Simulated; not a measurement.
## The (001) face of hcp Mg (6-atom slab): surface electronic structure

Aim: the bands that angle-resolved photoemission would see on the (001) face of hcp Mg (6-atom slab), and the vacuum level.

From the literature, measured:
- Work function, clean Mg(0001) work function: 3.84 eV (clean Mg surface, quoted literature value; literature value quoted for comparison; surface orientation of the measured sample not stated explicitly). Quoted in “O adsorption and incipient oxidation of the Mg(0001) surface”, 2003, arxiv:cond-mat/0307038.
- Relaxation, expansion of first interlayer distance relative to bulk spacing: 1.7 % (clean Mg(0001), quoted literature value; literature value quoted for comparison; temperature not stated). Quoted in “O adsorption and incipient oxidation of the Mg(0001) surface”, 2003, arxiv:cond-mat/0307038.

Calculated with an electronic-structure code; DFT, PBEsol, plane-wave PAW, default files, scalar-relativistic.

## 1. Starting point

It takes space group P6_3/mmc (No. 194, hexagonal). The conventional cell has a = 3.209 Å, b = 3.209 Å, c = 5.210 Å, α = 90.00°, β = 90.00°, γ = 120.00°. Nearest to Mg lie 12 Mg at 3.20 to 3.21 Å.

## 2. The crystal that the slab is cut from

The crystal itself, as given and without relaxation, is the reference for what the surface changes.

Input file input.yaml:

```yaml
crystal:
  lattice:
    - [3.2093, 0.0, 0.0]
    - [-1.60465, 2.7793353284, 0.0]
    - [0.0, 0.0, 5.2103]
  atoms:
    - { symbol: Mg, position: [0.6666666667, 0.3333333333, 0.75] }
    - { symbol: Mg, position: [0.3333333333, 0.6666666667, 0.25] }
kpoints:
  mp_grid: { grid: [18, 18, 8] }
scf:
  occupations: { method: fermi_dirac, width: 0.05 }
  n_extra_bands: 12
hamiltonian:
  xc: pbesol
  pseudopotentials: { kind: paw }
output:
  forces: true
  stress: true
  efg: { contact_densities: true }
  dos:
    projected: true
    de: 0.05
    e_range: [-30, 12]
    nscf_kmesh: { grid: [18, 18, 12] }
```

Started as:

```
dft run input.yaml --threads 4 --pin off --max-ram 10240MiB --backend cpu --events-out ev --progress --plain --runs-dir out
```

Numbers of over 12 decimals in the logs are rounded to 6 here.

The program printed:

```text
scf.n_extra_bands = 12 over 10 filled bands (N_el = 20.0): the run solves 22 bands
Engine: dft, aarch64-unknown-linux-gnu
Pseudopotentials: kind: paw
Pseudopotential: Mg, paw, valence charge 10, recommended cutoff 420 eV (normal), Mg.paw
Functional definition: PBEsol
  exchange = pbesol_x
  correlation = pbesol_c
Crystal: 2 atoms, lattice volume = 46.474 Å³
Basis set: ecut = 420 eV, 941 PW (Γ), exchange–correlation on 48×48×72 points (8 copies of the dense FFT grid, shifted against one another)
Bands: 22, of which v1, the nominal top of the filled ones, is band 10 counted from 1 (9 counted from 0)
Symmetry: 24 space group operations
Space group: P63/mmc (ITA 194), of the structure as read, at distance tolerance 3.6e-5 Å
k-points: 185 of 2592
Non-local potential: Mg, projectors of the file, l = 0: 3, l = 1: 2, l = 2: 1
PAW form: soft (Blöchl's): semilocal exchange-correlation on the pseudo side does not see the compensation charge
PAW frozen core: Mg, regenerated for the run's functional, and the local potential with it (the file was generated under x = pbe(κ = 0.804, μ = 0.219515), c = pbe(β = 0.066725))
PAW one-centre angular grid: Mg, 110 points (default); XC on 64 Gauss nodes
Initial density: superposition of atomic densities (neutral atoms: chi_scale 0, normalization atom), corrected by the library's trained network
Initial wavefunctions: pseudopotential atomic-orbital guess
Functional: x = pbesol(κ = 0.804, μ = 0.123457), c = pbesol(β = 0.046)
SCF iter   1: F=—  HF=-3824.101691 eV  |F-HF|=—  |Δ(HF+E_count)|=         —  Δρ=1.92e-3  dr2=8.47e-4  ethr=1.77e-3  ⟨swp⟩=5.4  Hψ=18590  notcnv=0  defer=586
preconditioner: auto → none  [metal: Δε(μ)=0.010 eV  Ē_g=12.557 eV  σ=0.050 eV  W_gap=0.05  n_scr=8 (ndim 8)  ℏωp=10.9 eV  f_vac=0.000  D(μ)=0.95/eV (n_scr^D=2)  sad-step TF]
SCF iter   2: F=—  HF=-3824.100830 eV  |F-HF|=—  |Δ(HF+E_count)|=   8.61e-4  Δρ=8.94e-4  dr2=2.54e-4  ethr=4.23e-6  ⟨swp⟩=2.8  Hψ=7541  notcnv=0  defer=672
SCF iter   3: F=—  HF=-3824.100737 eV  |F-HF|=—  |Δ(HF+E_count)|=   9.29e-5  Δρ=1.40e-4  dr2=7.92e-6  ethr=1.27e-6  ⟨swp⟩=2.1  Hψ=4897  notcnv=0  defer=672
SCF iter   4: F=—  HF=-3824.100742 eV  |F-HF|=—  |Δ(HF+E_count)|=   4.88e-6  Δρ=4.99e-5  dr2=5.24e-7  ethr=3.96e-8  ⟨swp⟩=2.0  Hψ=4944  notcnv=0  defer=672
iter 5 did not close the SCF: its close was put off for the readings that it lacked (scf_convergence_deferred on its scf_iter line)
SCF iter   5: F=-3824.100741 eV  HF=-3824.100741 eV  |F-HF|=3.78e-8  |Δ(HF+E_count)|=   5.67e-7  Δρ=1.05e-5  dr2=2.64e-8  ethr=2.62e-9  ⟨swp⟩=2.0  Hψ=5036  notcnv=0  defer=672
SCF iter   6: F=-3824.100741 eV  HF=-3824.100741 eV  |F-HF|=1.63e-10  |Δ(HF+E_count)|=   2.32e-8  Δρ=6.92e-7  dr2=1.14e-10  ethr=1.32e-10  ⟨swp⟩=6.3  Hψ=15815  notcnv=0
SCF 1 converged in 6 iterations: F = -3824.100741 eV  dr2 = 1.14e-10
  greatest PAW one-centre occupation: 1.000 electrons in one spin orbital (limit 2), on the Mg atom at site 1 (counted from 0), in its partial waves of l = 0
NSCF: frozen V_eff on 259 k-points
SCF converged after 6 iterations
Free energy (F): -3824.100741 eV
Harris-Foulkes:  -3824.100741 eV  (|F-HF|=1.63e-10)
Internal energy: -3824.093247 eV  (E = F + TS)
E sigma→0 (E₀):  -3824.096994 eV
Entropy (-TS):   -0.007494 eV (-3.747 meV/atom)
Fermi energy:    5.510912 eV
--- Per-component energies (eV) ---
  E_band       = -714.696854
  E_kinetic    = 149.523385
  E_local      = -3250.409120  (includes V_loc(G=0)·N_el)
  E_nonlocal   = 192.721901
  E_hartree    = 1160.117165
  E_xc         = -56.090955
  E_vxc        = -72.715055  (∫ρ·V_xc dr)
  E_paw        = -562.681519  (= ΣΔE_a)
  E_vpaw       = -54.052899  (= ΣTr[D̂ρ^β])
  E_aug_tail   = -0.000006  (compensation charges beyond the density's cutoff)
  E_ewald      = -1457.391822
  E_core_change = 0.117725  (= ΣΔE_core)
  E_smearing   = -0.007494  (= −TS)
  E_closure    = 0.000000  (closes the sum)
  Σ components = -3824.100741   (vs F -3824.100741, Δ=0.00e0)
--- Forces (eV/Å), atoms counted from 1 ---
  atom   1  Mg     0.00000000    -0.00000000     0.00000000
  atom   2  Mg     0.00000000     0.00000000     0.00000000
  max |Σ_I F_I| component: 4.63e-18 eV/Å
--- Stress (GPa, compression-positive) ---
       -0.958282       0.000000       0.000000
        0.000000      -0.958282       0.000000
        0.000000       0.000000      -1.448165
  P = ⅓ Tr σ = -1.1216 GPa (-11.216 kbar)
--- PAW observables at the nuclei: V_zz in 10²¹ V/m², potentials from the cell's mean, atoms counted from 1 ---
  atom   1  Mg V_zz =    +0.086347   η = 0.0000   by run symmetry: allowed
            electrostatic potential = -1098.205691 V   contact ρ = 7766.179173 e/Å³
  atom   2  Mg V_zz =    +0.086347   η = 0.0000   by run symmetry: allowed
            electrostatic potential = -1098.205691 V   contact ρ = 7766.179173 e/Å³
--- Band table (eV; the first three rows and the last of 185) ---
  k-point 0: bands = [... 6 lower, -37.0878, -37.0878, -1.3690, 3.8476, 4.2670, 16.3723, 16.3723, 16.4587, ... 8 higher]
  k-point 1: bands = [... 6 lower, -37.0880, -37.0880, -1.2819, 2.7948, 5.4703, 16.3488, 16.4418, 16.4418, ... 8 higher]
  k-point 2: bands = [... 6 lower, -37.0885, -37.0885, -1.0212, 1.7117, 7.0046, 14.4474, 16.6429, 16.6429, ... 8 higher]
  k-point 184: bands = [... 6 lower, -37.0950, -37.0950, 5.7151, 5.7151, 6.1828, 6.1828, 7.0224, 7.0224, ... 8 higher]
```

Run time: 3.8 s. Hardware: 4 threads of Arm Neoverse V1, shared host; peak memory 0.43 GiB; 14 s of CPU time.

Numbers from this step:

```yaml
free_energy: -3824.1007 eV
energy_at_zero_smearing: -3824.0970 eV
smearing_term_ts: 0.007494 eV
fermi_energy: 5.511 eV
symmetry_operations: 24
pressure: -1.122 GPa
zero_of_energy: Fermi level
share_of_occupied_states_in_no_projected_shell: 0.2748 of the occupied states in the window
dos_at_the_fermi_level: 0.7794 states/eV/cell
```

This run's widths, added to any smearing of the DOS itself: Gaussian 0.45 eV, Lorentzian 0.1 eV. The intensity by binding energy, zero at the Fermi level; values in % of the maximum within 13 eV:

```csv
binding energy (eV),21.2 eV,150 eV,1486.7 eV,5950 eV,9251.7 eV
-1.0,1.02,1.21,0.960,0.930,0.927
-0.5,2.74,3.44,2.52,2.41,2.40
0.0,28.4,37.6,25.4,23.9,23.8
0.5,55.2,72.9,49.6,46.8,46.5
1.0,73.9,90.8,68.4,65.7,65.4
1.5,86.1,96.0,82.8,81.2,81.0
2.0,94.1,97.5,92.8,92.2,92.1
2.5,100.0,99.3,99.9,99.9,99.9
3.0,98.3,95.2,99.1,99.4,99.4
3.5,95.0,90.7,96.2,96.7,96.8
4.0,89.5,84.6,90.8,91.5,91.5
4.5,82.0,77.0,83.4,84.0,84.1
5.0,72.9,68.2,74.2,74.8,74.8
5.5,61.9,57.9,63.1,63.6,63.7
6.0,48.5,45.2,49.4,49.8,49.8
6.5,29.2,27.3,29.8,30.0,30.0
7.0,5.52,5.17,5.61,5.66,5.66
7.5,1.07,1.01,1.08,1.09,1.09
8.0,0.632,0.607,0.638,0.641,0.641
```

Recipe: projected DOS times atomic cross section and asymmetry factor (linear light, 30° from the polarisation), occupied states only, Fermi edge at 300 K, a Lorentzian width of 0.1 eV growing by 0 eV per eV of binding energy, and a resolution of 0.45 eV. Curves are cut 10 eV under the photon energy, above any shell that the free atom's threshold puts out of reach, or at the lower edge of the window: 8.3 eV at 21.2 eV, 8.3 eV at 150 eV, 8.3 eV at 1486.7 eV, 8.3 eV at 5950 eV and 8.3 eV at 9251.7 eV. Matrix elements of the solid and inelastic losses aren't modelled, nor non-dipole terms, which matter above 3 keV.

Share of each shell in the spectrum's area (%), by photon energy:

```
 shell  21.2 eV  150 eV  1486.7 eV  5950 eV  9251.7 eV
 Mg 3s     95.4    86.7       98.2     99.6       99.8
Mg 3p*      4.6    13.3        1.8      0.4        0.2
```

At the Fermi level the DOS is 0.78 states/eV a cell.

## 3. Relaxing the atoms

System of this step: Mg. The cell holds 6 atoms: 6 Mg. Its edges and angles: a = 3.209 Å, b = 3.209 Å, c = 29.026 Å, α = 90.0°, β = 90.0°, γ = 120.0°. It derives from Mg. How the cell was made: stoichiometric; both faces alike. Regions: L1, 1 atom (1 Mg); L2, 1 atom (1 Mg); L3, 1 atom (1 Mg); rest, 3 atoms (3 Mg). Vacuum lies along c.

Levels and vacuum steps follow bond lengths, so the atoms are relaxed first. 2 atoms are held to stand for the bulk.

Input file input.yaml:

```yaml
crystal:
  lattice:
    - [3.2093, 0.0, 0.0]
    - [-1.60465, 2.7793353284, 0.0]
    - [0.0, 0.0, 29.02575]
  atoms:
    - { symbol: Mg, position: [0.333333333, 0.666666667, 0.72438266] }
    - { symbol: Mg, position: [0.666666667, 0.333333333, 0.634629596] }
    - { symbol: Mg, position: [0.333333333, 0.666666667, 0.544876532] }
    - { symbol: Mg, position: [0.666666667, 0.333333333, 0.455123468] }
    - { symbol: Mg, position: [0.333333333, 0.666666667, 0.365370404] }
    - { symbol: Mg, position: [0.666666667, 0.333333333, 0.27561734] }
kpoints:
  mp_grid: { grid: [12, 12, 1] }
scf:
  occupations: { method: fermi_dirac, width: 0.05 }
  n_extra_bands: 8
hamiltonian:
  xc: pbesol
  pseudopotentials: { kind: paw }
output:
  forces: true
  write_potential: true
  volumetric_format: []
relax:
  f_tol: 0.03
  max_steps: 45
  constraints: [{ sites: [2, 3] }]
```

The program printed:

```text
[...]
Crystal: 6 atoms, lattice volume = 258.902 Å³
Basis set: ecut = 420 eV, 5125 PW (Γ), exchange–correlation on 48×48×400 points (8 copies of the dense FFT grid, shifted against one another)
Bands: 38, of which v1, the nominal top of the filled ones, is band 30 counted from 1 (29 counted from 0)
Symmetry: 12 space group operations
[...]
k-points: 19 of 144
[...]
SCF iter   1: F=—  HF=-11471.587607 eV  |F-HF|=—  |Δ(HF+E_count)|=         —  Δρ=1.44e-3  dr2=7.11e-3  ethr=1.77e-3  ⟨swp⟩=12.2  Hψ=3954  notcnv=0  defer=5
[...]
SCF iter   6: F=-11471.588038 eV  HF=-11471.588038 eV  |F-HF|=3.56e-7  |Δ(HF+E_count)|=   1.09e-6  Δρ=6.19e-6  dr2=4.57e-7  ethr=3.66e-8  ⟨swp⟩=9.1  Hψ=4413  notcnv=0
SCF 1 converged in 6 iterations: F = -11471.588038 eV  dr2 = 4.57e-7
[...]
relax step   1: F+E_penalty+E_count = -11471.58803758 eV  Δ(F+E_penalty+E_count) = +0.000e0 eV  max|allowed force component| = 6.732e-2 eV/Å  Δτ_max = 0.0000 Å  (6 SCF iters, dr2 threshold 2.25e-5 eV, accepted)
[...]
iter 1 solved again at ethr=4.01e-5 eV; its pass at ethr=3.10e-3 eV (dr2=2.40e-2 eV) is discarded
[...]
SCF iter   6: F=-11471.593877 eV  HF=-11471.593877 eV  |F-HF|=1.20e-9  |Δ(HF+E_count)|=   3.42e-8  Δρ=8.47e-7  dr2=4.61e-9  ethr=1.64e-10  ⟨swp⟩=7.0  Hψ=4056  notcnv=0
SCF 2 converged in 6 iterations: F = -11471.593877 eV  dr2 = 4.61e-9
relax step   2: F+E_penalty+E_count = -11471.59387663 eV  Δ(F+E_penalty+E_count) = -5.839e-3 eV  max|allowed force component| = 1.383e-2 eV/Å  Δτ_max = 0.0621 Å  (6 SCF iters, accepted)
NSCF: frozen V_eff on 19 k-points
the band table was solved once a step of the walk had ended and its energy, with any forces and stress, was formed, with the checks that follow a solve (3862 applications of the Hamiltonian). They found nothing against the state; the energy, forces and stress were not computed again (output.eigenvalues in the input reference)
WARN: The output density's exchange-correlation potential varies sharply where the density is thin. Do not read a vacuum level from v_tot or v_xc, or from such a field of the output density. On a cell that repeats whose density bears no net charge and no dipole along the vacuum's axis use v_es (v_loc + v_h of the components); under efield.dipole_correction with no amplitude use v_es + v_field, which holds any externa [...]
SCF converged after 6 iterations
Free energy (F): -11471.593877 eV
[...]
Internal energy: -11471.563585 eV  (E = F + TS)
E sigma→0 (E₀):  -11471.578731 eV
Entropy (-TS):   -0.030292 eV (-5.049 meV/atom)
Fermi energy:    1.259483 eV
[...]
--- Forces (eV/Å), atoms counted from 1 ---
  atom   1  Mg     0.00000000     0.00000000    -0.01382736
  atom   2  Mg     0.00000000    -0.00000000     0.00003910
  atom   3  Mg     0.00000000     0.00000000    -0.07159547
  atom   4  Mg     0.00000000    -0.00000000     0.07159547
  atom   5  Mg     0.00000000     0.00000000    -0.00003910
  atom   6  Mg    -0.00000000    -0.00000000     0.01382736
  max |Σ_I F_I| component: 4.63e-18 eV/Å
--- Band table (eV; the first three rows and the last of 19) ---
  k-point 0: bands = [... 26 lower, -4.4160, -3.5562, -2.4100, -1.0531, 0.1367, 1.8524, 3.3168, 4.4466, ... 4 higher]
  k-point 1: bands = [... 26 lower, -4.2816, -3.4228, -2.2777, -0.9214, 0.2623, 1.9792, 3.4430, 4.5751, ... 4 higher]
  k-point 2: bands = [... 26 lower, -3.8796, -3.0238, -1.8823, -0.5283, 0.6390, 2.3552, 3.8148, 4.9547, ... 4 higher]
  k-point 18: bands = [... 26 lower, 0.7874, 1.1182, 1.1182, 1.1341, 1.6648, 1.6648, 1.7461, 2.5275, ... 4 higher]
--- Relaxed structure (2 steps of the walk, 2 accepted, 0 SCFs on fresh bases) ---
  F+E_penalty+E_count = -11471.59387663 eV   max|allowed force component| = 1.383e-2 eV/Å
  atoms:
    - { symbol: Mg, position: [0.333333, 0.666667, 0.722242] }
    - { symbol: Mg, position: [0.666667, 0.333333, 0.632712] }
    - { symbol: Mg, position: [0.333333, 0.666667, 0.544876532] }
    - { symbol: Mg, position: [0.666667, 0.333333, 0.455123] }
    - { symbol: Mg, position: [0.333333, 0.666667, 0.367288] }
    - { symbol: Mg, position: [0.666667, 0.333333, 0.277758] }
```

Elapsed: 4.4 s, on 4 threads; peak memory 0.6 GiB.

Step by step:

| step | energy less that of the first step (eV) | largest force component (eV/Å) |
| --- | --- | --- |
| 1 | 0.0000 | 0.0673 |
| 2 | -0.0058 | 0.0138 |

Forces are held to the 12 operations that the run works with; a distortion that breaks them can't arise in this run.

The atoms that moved most (Å):

| atom | dx | dy | dz | length |
| --- | --- | --- | --- | --- |
| Mg1 | 0.000 | 0.000 | -0.062 | 0.062 |
| Mg6 | 0.000 | 0.000 | 0.062 | 0.062 |
| Mg2 | 0.000 | 0.000 | -0.056 | 0.056 |
| Mg5 | 0.000 | 0.000 | 0.056 | 0.056 |

Final coordinates:

```cif
data_structure
_symmetry_space_group_name_H-M 'P 1'
_symmetry_Int_Tables_number 1
_cell_length_a 3.2093
_cell_length_b 3.2093
_cell_length_c 29.0257
_cell_angle_alpha 90.000
_cell_angle_beta 90.000
_cell_angle_gamma 120.000
_cell_volume 258.90
loop_
_atom_site_label
_atom_site_type_symbol
_atom_site_fract_x
_atom_site_fract_y
_atom_site_fract_z
_atom_site_occupancy
Mg1 Mg 0.33333 0.66667 0.72224 1
Mg2 Mg 0.66667 0.33333 0.63271 1
Mg3 Mg 0.33333 0.66667 0.54488 1
Mg4 Mg 0.66667 0.33333 0.45512 1
Mg5 Mg 0.33333 0.66667 0.36729 1
Mg6 Mg 0.66667 0.33333 0.27776 1
```

Numbers from this step:

```
free energy               : -11471.5939 eV
energy at zero smearing   : -11471.5787 eV
smearing term TS          : 0.03029 eV
Fermi energy              : 1.259 eV
symmetry operations       : 12
work function, upper face : 3.767 eV
work function, lower face : 3.767 eV
```

The relaxation ends 1.0 meV an atom lower, with a largest force component of 0.014 eV/Å on the free atoms.

(Continued in part 2 of 3.)

[Logs are printed without paths, hosts, clocks, repeated set-up lines and the standing remarks that a program may print on its own settings, such as how far it seeks lower states.]

[Hosts, paths, dates, database ids (printed as entryN), source tags and the programs' standing remarks are cut or masked in the printed files.]

[Maps of the electrostatic potential energy from the program leave out the sawtooth potential of an applied field or a dipole correction, so their vacuum need not be flat; work functions include it.]
